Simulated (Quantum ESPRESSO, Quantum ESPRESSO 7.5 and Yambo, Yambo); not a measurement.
## Cu2O (Cuprite): Bethe-Salpeter spectra with Yambo

Aim: the absorption spectrum of Cu2O (Cuprite) with electron-hole interaction, and what each part of the kernel does.

Calculated with Quantum ESPRESSO 7.5 and Yambo 5.3.0; LDA and many-body steps on it, plane waves.

Most raw output is cut from this account.

The database entry behind the starting cell differs from later determinations by our own check (0.1 to 0.3 % short, probably kX units), so it need not match the best structure at ambient conditions.

In doubt: a PseudoDojo file used here is known to give poor structures and forces, which bears on pressures, cells, forces and phonons.

## (1) Set-up

It takes space group Pn-3m (No. 224, cubic). Conventional cell: a = 4.260 Å, b = 4.260 Å, c = 4.260 Å, α = 90.00°, β = 90.00°, γ = 90.00°. Nearest to Cu lie 2 O at 1.84 Å. Nearest to O lie 4 Cu at 1.84 Å. Farther neighbours and most contacts between anions are not listed.

The cell and positions come from the Crystallography Open Database and are kept as given unless a step says otherwise.

## (2) Empty states on the mesh, 4×4×4 mesh, 158 bands

This step: Quantum ESPRESSO 7.5; DFT, LDA, plane waves, norm-conserving pseudopotentials.

The sums over transitions need many empty states on a uniform mesh; this step solves for them.

Contents of pw.in:

```
&control
  calculation = 'nscf'
  prefix = 'x'
  outdir = 'o'
  pseudo_dir = 'pseudo'
/
&system
  ibrav = 0
  nat = 6
  ntyp = 2
  ecutwfc = 76.0
  nbnd = 158
  force_symmorphic = .true.
/
&electrons
  conv_thr = 1e-9
  electron_maxstep = 80
  diago_full_acc = .true.
  diago_thr_init = 5e-6
/
ATOMIC_SPECIES
  Cu 63.546 Cu.upf
  O 15.999 O.upf
CELL_PARAMETERS angstrom
  4.2600000000 0.0000000000 0.0000000000
  0.0000000000 4.2600000000 0.0000000000
  0.0000000000 0.0000000000 4.2600000000
ATOMIC_POSITIONS crystal
  Cu 0.2500000000 0.2500000000 0.2500000000
  Cu 0.2500000000 0.7500000000 0.7500000000
  Cu 0.7500000000 0.7500000000 0.2500000000
  Cu 0.7500000000 0.2500000000 0.7500000000
  O 0.0000000000 0.0000000000 0.0000000000
  O 0.5000000000 0.5000000000 0.5000000000
K_POINTS automatic
  4 4 4 0 0 0
```

Launch:

```
OMP_NUM_THREADS=1 mpirun -n 4 pw.x -nk 4 -in pw.in > pw.out
```

It took 23 s on 4 MPI ranks of Arm Neoverse V1, shared host; peak memory 0.54 GiB.

Numbers from this step:

- gap: 0.5079 eV
- k of the valence top: 0, 0, 0
- k of the conduction bottom: 0, 0, 0
- least direct gap: 0.5079 eV
- k points computed: 10
- lowest point of the top converged band, above the valence top: 64.8436 eV

On this mesh the gap is 0.508 eV.

The density comes from a self-consistent run that is not shown.

## (3) Conversion and set-up

This step: Yambo 5.3.0; conversion and set-up on LDA, plane waves, norm-conserving pseudopotentials.

The states are converted to the many-body program's format and the q mesh is built.

Launch:

```
(cd o/x.save; p2y > p2y.log; mv SAVE ../..); yambo > setup.log
```

## (4) Screening and self-energy, 4×4×4 mesh, 158 bands, screening to 122.5 eV

G0W0 replaces the xc potential by the self-energy, built once from these orbitals. Only a window of levels is corrected, while the sums run over the empty bands that the input names.

This step: G0W0 on LDA, plane waves, norm-conserving pseudopotentials.

Contents of gw1.in:

```
HF_and_locXC
gw0
dyson
ppa
em1d
rim_cut
RandQpts= 1000000
RandGvec= 1 RL
EXXRLvcs= 76 Ry
VXCRLvcs= 304 Ry
Chimod= "HARTREE"
% BndsRnXp
 1 | 158 |
%
NGsBlkXp= 9 Ry
% LongDrXp
 1 | 1 | 1 |
%
% GbndRnge
 1 | 158 |
%
DysSolver= "n"
ExtendOut
PPAPntXp= 27.21138 eV
% QPkrange
 1 | 10 | 30 | 48 |
%
```

Launch:

```
OMP_NUM_THREADS=1 mpirun -n 4 yambo -F gw1.in -J gw1 -C gw1 > gw1.log
```

Numbers from this step:

- G0W0 gap on the mesh: 1.350 eV
- starting gap on the mesh: 0.5079 eV
- k of the valence top: 0, 0, 0
- k of the conduction bottom: 0, 0, 0
- least direct G0W0 gap on the computed points: 1.350 eV

The gap on the mesh goes from 0.51 eV to 1.35 eV, a correction of +0.84 eV.

The gap opens by 0.842 eV; the next steps shift the empty bands rigidly by 0.842 eV.

## (5) Excitons

Optical absorption needs the electron-hole interaction, solved here in a basis of vertical transitions on the mesh.

This step: Bethe-Salpeter equation on LDA with a scissors shift, plane waves, norm-conserving pseudopotentials.

Contents of bse3.in:

```
optics
bss
bse
em1s
dipoles
rim_cut
RandQpts= 1000000
RandGvec= 1 RL
Chimod= "HARTREE"
BSKmod= "SEX"
BSEmod= "resonant"
BSSmod= "d"
BSENGexx= 30 Ry
BSENGBlk= 6 Ry
% BSEQptR
 1 | 1 |
%
% BSEBands
 27 | 49 |
%
% BEnRange
 0 | 6 | eV
%
% BDmRange
 0.1 | 0.1 | eV
%
BEnSteps= 121
% BLongDir
 1 | 0 | 0 |
%
% BndsRnXs
 1 | 96 |
%
NGsBlkXs= 6 Ry
% LongDrXs
 1 | 1 | 1 |
%
% KfnQP_E
 0.842 | 1.0 | 1.0 |
%
WRbsWF
```

Launch:

```
OMP_NUM_THREADS=1 mpirun -n 4 yambo -F bse3.in -J bse3 -C bse3 > bse3.log
```

Numbers from this step:

| Item | Value |
| --- | --- |
| transitions in the window | 5760 |
| direct gap of the transition levels | 1.350 eV |
| lowest state | 1.181 eV |
| first strong exciton (over a fiftieth of the strongest listed) | 1.850 eV |
| binding of the lowest state below the direct gap | 0.1690 eV |
| Coulomb term of one mesh cell | 0.2117 eV |

The binding is 0.80 times the screened Coulomb term of one mesh cell (0.21 eV), so it is not shown settled.

The lowest state lies at 1.181 eV, 0.169 eV under the direct gap.

Lines within 3 meV are set at the lowest of them, and the highest group, which the list may cut short, is left out. Exciton lines, with heights relative to the strongest:

```
position (eV)  lines merged  strength, relative
        1.181             3                 0.0
        1.850            12                 100
        1.858             3                 0.0
        1.875             3                 0.0
```

The ε₂ has structure finer than the step of the table below, so its rows give means over 0.2 eV, whole bins alone (the curve runs from 0 to 6 eV). Peaks (eV: height): BSE 1.85: 22.1, 2.90: 20.6, 3.25: 19.8, 4.20: 18.2; no electron-hole interaction 2.05: 17.7, 3.15: 13.1, 3.60: 17.1, 4.55: 17.1.

Field along x; broadening 0.1 eV; transition window only. Limits: finite bands, cutoff and mesh; d shell near the gap, gap tends to lie low; exciton not shown settled in the k mesh. ε₂ against photon energy; means over each step:

```csv
photon energy (eV),BSE,no electron-hole interaction
0.2,0.165,0.120
0.4,0.201,0.141
0.6,0.250,0.170
0.8,0.326,0.212
1.0,0.453,0.275
1.2,0.696,0.382
1.4,1.29,0.589
1.6,3.68,1.12
1.8,15.8,3.33
2.0,8.55,13.4
2.2,2.54,6.14
2.4,2.07,1.87
2.6,3.37,1.42
2.8,11.5,2.05
3.0,15.3,6.63
3.2,17.6,10.1
3.4,14.3,9.98
3.6,8.52,16.3
3.8,7.17,10.3
4.0,13.7,5.70
4.2,16.6,9.43
4.4,9.85,12.4
4.6,6.04,15.4
4.8,3.96,11.5
5.0,4.28,7.46
5.2,3.58,7.77
5.4,2.59,6.89
5.6,2.04,4.93
5.8,2.56,3.64
```

The program warns that the window of bands cuts a degenerate level, which breaks the symmetry of states and spectrum.

## (6) Levels from G0W0

This step: Bethe-Salpeter equation on LDA with G0W0 levels, plane waves, norm-conserving pseudopotentials.

Contents of bse4.in:

```
optics
bss
bse
em1s
dipoles
rim_cut
RandQpts= 1000000
RandGvec= 1 RL
Chimod= "HARTREE"
BSKmod= "SEX"
BSEmod= "resonant"
BSSmod= "d"
BSENGexx= 30 Ry
BSENGBlk= 6 Ry
% BSEQptR
 1 | 1 |
%
% BSEBands
 30 | 48 |
%
% BEnRange
 0 | 5 | eV
%
% BDmRange
 0.1 | 0.1 | eV
%
BEnSteps= 101
% BLongDir
 1 | 0 | 0 |
%
% BndsRnXs
 1 | 96 |
%
NGsBlkXs= 6 Ry
% LongDrXs
 1 | 1 | 1 |
%
KfnQPdb= "E < ./gw1/ndb.QP"
WRbsWF
```

Launch:

```
OMP_NUM_THREADS=1 mpirun -n 4 yambo -F bse4.in -J bse4,bse3_W -C bse4 > bse4.log
```

This step gave:

```
transitions in the window                                      : 3840
direct gap of the transition levels                            : 1.350 eV
lowest state                                                   : 1.184 eV
first strong exciton (over a fiftieth of the strongest listed) : 1.336 eV
binding of the lowest state below the direct gap               : 0.1664 eV
Coulomb term of one mesh cell                                  : 0.2117 eV
```

The binding is 0.79 times the screened Coulomb term of one mesh cell (0.21 eV), so it is not shown settled.

The lowest state lies at 1.184 eV, 0.166 eV under the direct gap.

The program warns that the window of bands cuts a degenerate level, which breaks the symmetry of states and spectrum.

## (7) Triplet (no exchange term)

This step: Bethe-Salpeter equation on LDA with a scissors shift, plane waves, norm-conserving pseudopotentials.

bse5.in, as its differences from bse4.in of step 6:

```diff
@@ -12,3 +12,3 @@
 BSSmod= "d"
-BSENGexx= 30 Ry
+BSENGexx= 1 RL
 BSENGBlk= 6 Ry
@@ -37,3 +37,5 @@
 %
-KfnQPdb= "E < ./gw1/ndb.QP"
+% KfnQP_E
+ 0.842 | 1.0 | 1.0 |
+%
 WRbsWF
```

Launch:

```
OMP_NUM_THREADS=1 mpirun -n 4 yambo -F bse5.in -J bse5,bse3_W -C bse5 > bse5.log
```

The lowest triplet lies at 1.141 eV; without spin-orbit coupling triplets are dark, so no spectrum is read.

The program warns that the window of bands cuts a degenerate level, which breaks the symmetry of states and spectrum.

## (8) Beyond Tamm-Dancoff

bse6.in, as its differences from bse5.in of step 7:

```diff
@@ -10,5 +10,5 @@
 BSKmod= "SEX"
-BSEmod= "resonant"
+BSEmod= "coupling"
 BSSmod= "d"
-BSENGexx= 1 RL
+BSENGexx= 30 Ry
 BSENGBlk= 6 Ry
@@ -18,3 +18,3 @@
 % BSEBands
- 30 | 48 |
+ 36 | 48 |
 %
```

Launch:

```
OMP_NUM_THREADS=1 mpirun -n 4 yambo -F bse6.in -J bse6,bse3_W -C bse6 > bse6.log
```

This step gave:

- transitions in the window: 2304
- direct gap of the transition levels: 1.350 eV
- lowest state: 1.179 eV
- first strong exciton (over a fiftieth of the strongest listed): 1.851 eV
- binding of the lowest state below the direct gap: 0.1711 eV
- Coulomb term of one mesh cell: 0.2117 eV

The binding is 0.81 times the screened Coulomb term of one mesh cell (0.21 eV), so it is not shown settled.

The lowest state lies at 1.179 eV, 0.171 eV under the direct gap.

The program warns that the window of bands cuts a degenerate level, which breaks the symmetry of states and spectrum.

## (9) Finite momentum (q 2)

Contents of bse7.in:

```
optics
bss
bse
em1s
dipoles
rim_cut
RandQpts= 1000000
RandGvec= 1 RL
Chimod= "HARTREE"
BSKmod= "SEX"
BSEmod= "resonant"
BSSmod= "d"
BSENGexx= 30 Ry
BSENGBlk= 6 Ry
% BSEQptR
 2 | 2 |
%
% BSEBands
 33 | 48 |
%
% BEnRange
 0 | 4 | eV
%
% BDmRange
 0.1 | 0.1 | eV
%
BEnSteps= 81
% BLongDir
 1 | 0 | 0 |
%
% BndsRnXs
 1 | 96 |
%
NGsBlkXs= 6 Ry
% LongDrXs
 1 | 1 | 1 |
%
% KfnQP_E
 0.842 | 1.0 | 1.0 |
%
WRbsWF
```

Launch:

```
OMP_NUM_THREADS=1 mpirun -n 4 yambo -F bse7.in -J bse7,bse3_W -C bse7 > bse7.log
```

This step gave:

```yaml
transitions_in_the_window: 3072
lowest_state: 1.345 eV
first_strong_exciton_over_a_fiftieth_of_the_strongest_listed: 1.992 eV
```

The lowest state lies at 1.345 eV.

Longitudinal response along q; broadening 0.1 eV; transition window only; momentum transfer q number 2. Limits: finite bands, cutoff and mesh; d shell near the gap, gap tends to lie low; exciton not shown settled in the k mesh. Table of ε₂ by photon energy; read off at these points:

```
photon energy (eV)     BSE  no electron-hole interaction
              0.00  0.0433                        0.0397
              0.10  0.0456                        0.0416
              0.20  0.0481                        0.0438
              0.30  0.0508                        0.0460
              0.45  0.0553                        0.0499
              0.55  0.0586                        0.0527
              0.65  0.0623                        0.0557
              0.75  0.0664                        0.0591
              0.85  0.0710                        0.0628
              0.95  0.0760                        0.0668
              1.10  0.0847                        0.0737
              1.20  0.0915                        0.0789
              1.30  0.0991                        0.0848
              1.40   0.108                        0.0914
              1.50   0.118                        0.0988
              1.60   0.130                         0.107
              1.75   0.153                         0.122
              1.85   0.175                         0.135
              1.95   0.209                         0.150
              2.05   0.234                         0.171
              2.15   0.259                         0.201
              2.25   0.306                         0.218
              2.40   0.387                         0.256
              2.50   0.483                         0.296
              2.60   0.637                         0.351
              2.70   0.888                         0.438
              2.80    1.39                         0.551
              2.90    2.44                         0.668
              3.05    5.45                          1.10
              3.15    7.60                          1.77
              3.20    7.84                          2.37
              3.25    6.75                          3.19
              3.35    6.14                          5.42
              3.45    5.39                          6.89
              3.55    6.02                          7.52
              3.70    7.33                          7.53
              3.80    8.87                          9.42
              3.90    12.0                          9.62
              3.95    12.2                          9.87
              4.00    10.8                          10.5
```

The program warns that the window of bands cuts a degenerate level, which breaks the symmetry of states and spectrum.

## (10) Finite momentum (q 3)

bse8.in, as its differences from bse7.in of step 9:

```diff
@@ -15,3 +15,3 @@
 % BSEQptR
- 2 | 2 |
+ 3 | 3 |
 %
```

Launch:

```
OMP_NUM_THREADS=1 mpirun -n 4 yambo -F bse8.in -J bse8,bse3_W -C bse8 > bse8.log
```

Numbers from this step:

```
transitions in the window                                      : 3072
lowest state                                                   : 1.615 eV
first strong exciton (over a fiftieth of the strongest listed) : 2.260 eV
```

The lowest state lies at 1.615 eV.

Longitudinal response along q; broadening 0.1 eV; transition window only; momentum transfer q number 3. Limits: finite bands, cutoff and mesh; d shell near the gap, gap tends to lie low; exciton not shown settled in the k mesh. Table of ε₂ by photon energy; read off at these points:

```
photon energy (eV)     BSE  no electron-hole interaction
              0.00  0.0157                        0.0198
              0.15  0.0168                        0.0212
              0.30  0.0179                        0.0228
              0.40  0.0188                        0.0240
              0.55  0.0202                        0.0260
              0.70  0.0218                        0.0283
              0.85  0.0236                        0.0309
              0.95  0.0250                        0.0328
              1.10  0.0273                        0.0362
              1.25  0.0300                        0.0401
              1.40  0.0331                        0.0447
              1.50  0.0356                        0.0483
              1.65  0.0399                        0.0547
              1.80  0.0454                        0.0627
              1.95  0.0524                        0.0731
              2.05  0.0585                        0.0819
              2.20  0.0717                         0.100
              2.35  0.0906                         0.134
              2.50   0.119                         0.174
              2.60   0.156                         0.202
              2.75   0.301                         0.301
              2.90   0.817                         0.549
              3.00    1.01                         0.979
              3.05   0.889                          1.33
              3.15   0.631                          2.05
              3.30   0.770                          1.74
              3.45   0.871                          2.11
              3.60    1.18                          2.12
              3.70    1.74                          2.39
              3.75    1.89                          2.40
              3.85    1.75                          2.69
              4.00    1.52                          3.91
```

The program warns that the window of bands cuts a degenerate level, which breaks the symmetry of states and spectrum.

## (11) RPA with local fields (no direct term)

Contents of bse9.in:

```
optics
bss
bse
em1s
dipoles
rim_cut
RandQpts= 1000000
RandGvec= 1 RL
Chimod= "HARTREE"
BSKmod= "HARTREE"
BSEmod= "resonant"
BSSmod= "h"
BSENGexx= 30 Ry
BSENGBlk= 6 Ry
% BSEQptR
 1 | 1 |
%
% BSEBands
 27 | 49 |
%
% BEnRange
 0 | 6 | eV
%
% BDmRange
 0.1 | 0.1 | eV
%
BEnSteps= 121
% BLongDir
 1 | 0 | 0 |
%
% BndsRnXs
 1 | 96 |
%
NGsBlkXs= 6 Ry
% LongDrXs
 1 | 1 | 1 |
%
% KfnQP_E
 0.842 | 1.0 | 1.0 |
%
BSHayTrs= -0.02
```

Launch:

```
OMP_NUM_THREADS=1 mpirun -n 4 yambo -F bse9.in -J bse9,bse3_W -C bse9 > bse9.log
```

Numbers from this step:

* transitions in the window: 5760
* direct gap of the transition levels: 1.350 eV

The program warns that the window of bands cuts a degenerate level, which breaks the symmetry of states and spectrum.

## (12) Window without empty bands

Contents of bse10.in:

```
optics
bss
bse
em1s
dipoles
rim_cut
RandQpts= 1000000
RandGvec= 1 RL
Chimod= "HARTREE"
BSKmod= "SEX"
BSEmod= "resonant"
BSSmod= "d"
BSENGexx= 30 Ry
BSENGBlk= 6 Ry
% BSEQptR
 1 | 1 |
%
% BSEBands
 43 | 44 |
%
% BEnRange
 0 | 4 | eV
%
% BDmRange
 0.1 | 0.1 | eV
%
BEnSteps= 81
% BLongDir
 1 | 0 | 0 |
%
% BndsRnXs
 1 | 96 |
%
NGsBlkXs= 6 Ry
% LongDrXs
 1 | 1 | 1 |
%
% KfnQP_E
 0.842 | 1.0 | 1.0 |
%
WRbsWF
```

Launch:

```
OMP_NUM_THREADS=1 mpirun -n 4 yambo -F bse10.in -J bse10,bse3_W -C bse10 > bse10.log
```

The run stopped with an error.

The program's words: [ERROR] STOP signal received while in[08.01.01] Transition pre-analysis @q1 [ERROR] The whole BSE has zero dimension !

The fault put into this input: window without empty bands.

[end of part 1 of 2]

[Paths, hosts, dates, memory and timing lines, banners, echoed tables and standing remarks are left out of the program output.]

[Logs are printed without paths, hosts, clocks, repeated set-up lines and the standing remarks that a program may print on its own settings, such as how far it seeks lower states.]

[Runs of the session that timed out or met a known fault of the program may be left out.]

[Hosts, paths, dates, database ids (printed as entryN), source tags and the programs' standing remarks are cut or masked in the printed files.]
